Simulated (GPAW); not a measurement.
## Cost against accuracy in the optics of VN2

Settings are changed, step by step, from a base run on VN2.

Method: DFT, PBE, plane-wave PAW (GPAW data sets), scalar-relativistic, RPA, optical limit, in GPAW 26.7.0.

Report form: the programs' logs are mostly left out.

**1. The starting structure**

It takes space group I4/mcm (No. 140, tetragonal). The conventional cell has a = 4.301 Å, b = 4.301 Å, c = 4.983 Å, α = 90.00°, β = 90.00°, γ = 90.00°. Nearest to V lie 8 N at 2.13 Å. N has 1 N at 1.40 Å and 4 V at 2.13 Å nearest. Farther neighbours and most contacts between anions are not listed.

Coordinates:

```cif
data_structure
_symmetry_space_group_name_H-M 'P 1'
_symmetry_Int_Tables_number 1
_cell_length_a 3.9317
_cell_length_b 3.9317
_cell_length_c 3.9317
_cell_angle_alpha 113.673
_cell_angle_beta 113.673
_cell_angle_gamma 101.359
_cell_volume 46.10
loop_
_atom_site_label
_atom_site_type_symbol
_atom_site_fract_x
_atom_site_fract_y
_atom_site_fract_z
_atom_site_occupancy
V1 V 0.75000 0.75000 0.00000 1
V2 V 0.25000 0.25000 0.00000 1
N3 N 0.38490 0.11510 0.50000 1
N4 N 0.88490 0.38490 0.26980 1
N5 N 0.61510 0.88490 0.50000 1
N6 N 0.11510 0.61510 0.73020 1
```

**2. Bands for the response**

The response needs many more empty bands than the density does.

This step: DFT, PBE, plane-wave PAW (GPAW data sets), scalar-relativistic, bands at fixed density (GPAW 26.7.0).

Contents of nscf.py:

```python
from ase.dft.bandgap import bandgap
from gpaw import GPAW, FermiDirac

calc = GPAW('gs.gpw').fixed_density(kpts={'size': (10, 10, 10), 'gamma': True}, nbands=47, convergence={'bands': 41},
                                    occupations=FermiDirac(0.05), txt='nscf.txt')
print('gap (eV)', bandgap(calc, output=None)[0])
print('direct gap (eV)', bandgap(calc, direct=True, output=None)[0])
print('top band over the Fermi level (eV)', min(calc.get_eigenvalues(kpt=k)[40] for k in range(len(calc.get_ibz_k_points()))) - calc.get_fermi_level())
calc.write('full.gpw', mode='all')
```

Command:

```bash
$ OMP_NUM_THREADS=1 python nscf.py
```

The job ended after 3.3 min (1 thread of Arm Neoverse V2, shared host; peak memory 0.4 GiB).

**3. Dielectric function, RPA**

Transitions between filled and empty bands, summed over the zone, give the optical response, so mesh, band count and broadening shape it.

The induced potential is part of this response.

This step: DFT, PBE, plane-wave PAW (GPAW data sets), scalar-relativistic, RPA, optical limit (GPAW 26.7.0).

Contents of df.py:

```python
from gpaw.response.df import DielectricFunction

df = DielectricFunction('full.gpw', frequencies={'type': 'nonlinear', 'domega0': 0.03, 'omega2': 8},
                        ecut=50,
                        eta=0.2,
                        nbands=41,
                        rate=0.03,
                        txt='df.txt')
for direction in ['x', 'z']:
    df.get_dielectric_function(xc='RPA', direction=direction, filename=f'df_{direction}.csv')
```

Command:

```bash
$ OMP_NUM_THREADS=1 python df.py
```

It took 44 s on 1 thread; peak memory 0.3 GiB.

Sum at mesh points, not converged in k. The Im ε by photon energy; read off at these points:

| photon energy (eV) | E ∥ x | E ∥ z |
| --- | --- | --- |
| 0.5 | 10.6 | 28.0 |
| 1.0 | 10.2 | 22.8 |
| 1.5 | 8.29 | 12.9 |
| 2.0 | 8.34 | 10.4 |
| 2.5 | 12.5 | 12.7 |
| 3.0 | 15.0 | 12.6 |
| 3.5 | 17.1 | 13.7 |
| 4.0 | 15.8 | 11.9 |
| 4.5 | 12.9 | 8.34 |
| 5.0 | 10.6 | 8.48 |
| 5.5 | 10.5 | 9.21 |
| 6.0 | 10.6 | 8.72 |
| 6.5 | 8.78 | 7.54 |
| 7.0 | 6.34 | 5.22 |
| 7.5 | 5.48 | 3.55 |
| 8.0 | 4.96 | 2.65 |
| 8.5 | 4.19 | 2.08 |
| 9.0 | 3.34 | 1.86 |
| 9.5 | 2.80 | 1.81 |
| 10.0 | 2.21 | 1.70 |
| 10.5 | 1.80 | 1.70 |
| 11.0 | 1.68 | 1.29 |
| 11.5 | 1.57 | 1.25 |
| 12.0 | 1.75 | 1.86 |
| 12.5 | 2.82 | 1.41 |
| 13.0 | 3.62 | 1.23 |
| 13.5 | 3.33 | 1.39 |
| 14.0 | 2.83 | 2.49 |
| 14.5 | 2.57 | 4.44 |
| 15.0 | 2.21 | 3.82 |
| 15.5 | 1.97 | 3.19 |

**4. Fewer bands**

The geometry of step 3 again, with the band count changed.

How many empty bands does the window need?

Edit df.py of step 3 so:

```diff
@@ -5,6 +5,6 @@
                         eta=0.2,
-                        nbands=41,
+                        nbands=29,
                         rate=0.03,
                         txt='df.txt')
-for direction in ['x', 'z']:
+for direction in ['x']:
     df.get_dielectric_function(xc='RPA', direction=direction, filename=f'df_{direction}.csv')
```

Command:

```bash
$ OMP_NUM_THREADS=1 python df.py
```

The job ended after 27 s (1 thread; peak memory 0.29 GiB).

The runs together. Im ε against photon energy; read off at these points:

| photon energy (eV) | base run | fewer bands |
| --- | --- | --- |
| 0.5 | 10.6 | 10.5 |
| 1.0 | 10.2 | 10.1 |
| 1.5 | 8.29 | 8.07 |
| 2.0 | 8.34 | 8.04 |
| 2.5 | 12.5 | 11.7 |
| 3.0 | 15.0 | 13.9 |
| 3.5 | 17.1 | 16.0 |
| 4.0 | 15.8 | 14.7 |
| 4.5 | 12.9 | 12.3 |
| 5.0 | 10.6 | 9.55 |
| 5.5 | 10.5 | 8.28 |
| 6.0 | 10.6 | 7.78 |
| 6.5 | 8.78 | 5.84 |
| 7.0 | 6.34 | 3.84 |
| 7.5 | 5.48 | 3.16 |
| 8.0 | 4.96 | 2.69 |
| 8.5 | 4.19 | 2.37 |
| 9.0 | 3.34 | 2.00 |
| 9.5 | 2.80 | - |
| 10.0 | 2.21 | - |
| 10.5 | 1.80 | - |
| 11.0 | 1.68 | - |
| 11.5 | 1.57 | - |
| 12.0 | 1.75 | - |
| 12.5 | 2.82 | - |
| 13.0 | 3.62 | - |
| 13.5 | 3.33 | - |
| 14.0 | 2.83 | - |
| 14.5 | 2.57 | - |
| 15.0 | 2.21 | - |
| 15.5 | 1.97 | - |

**5. What came out**

**Reading.** The carriers' damping of 0.03 eV is typed, not computed; it shapes the response at the lowest energies. The magnetic state comes from one start and need not be the lowest. The curves end at 16 eV, about where the summed bands run out. In this version of GPAW the matrix elements of the optical limit are incomplete, which can lower ε − 1 by up to a tenth where first-row anions or d states rule, and shift it by more in d metals. GPAW's carrier term has the form −ωp²/(ω + i·rate)², which damps like twice the rate and fails at low energy, so the curves leave the lowest energies out. In the base run the sum runs over mesh points 0.21 Å⁻¹ apart with no interpolation, so peaks are partly noise of the mesh, and the Drude plasma energy, a sum over the Fermi surface, isn't converged.

[Machine, clock and banner lines and Python warnings are left out of the logs.]

[Logs are printed without paths, hosts, clocks, repeated set-up lines and the standing remarks that a program may print on its own settings, such as how far it seeks lower states.]

[Hosts, paths, dates, database ids (printed as entryN), source tags and the programs' standing remarks are cut or masked in the printed files.]
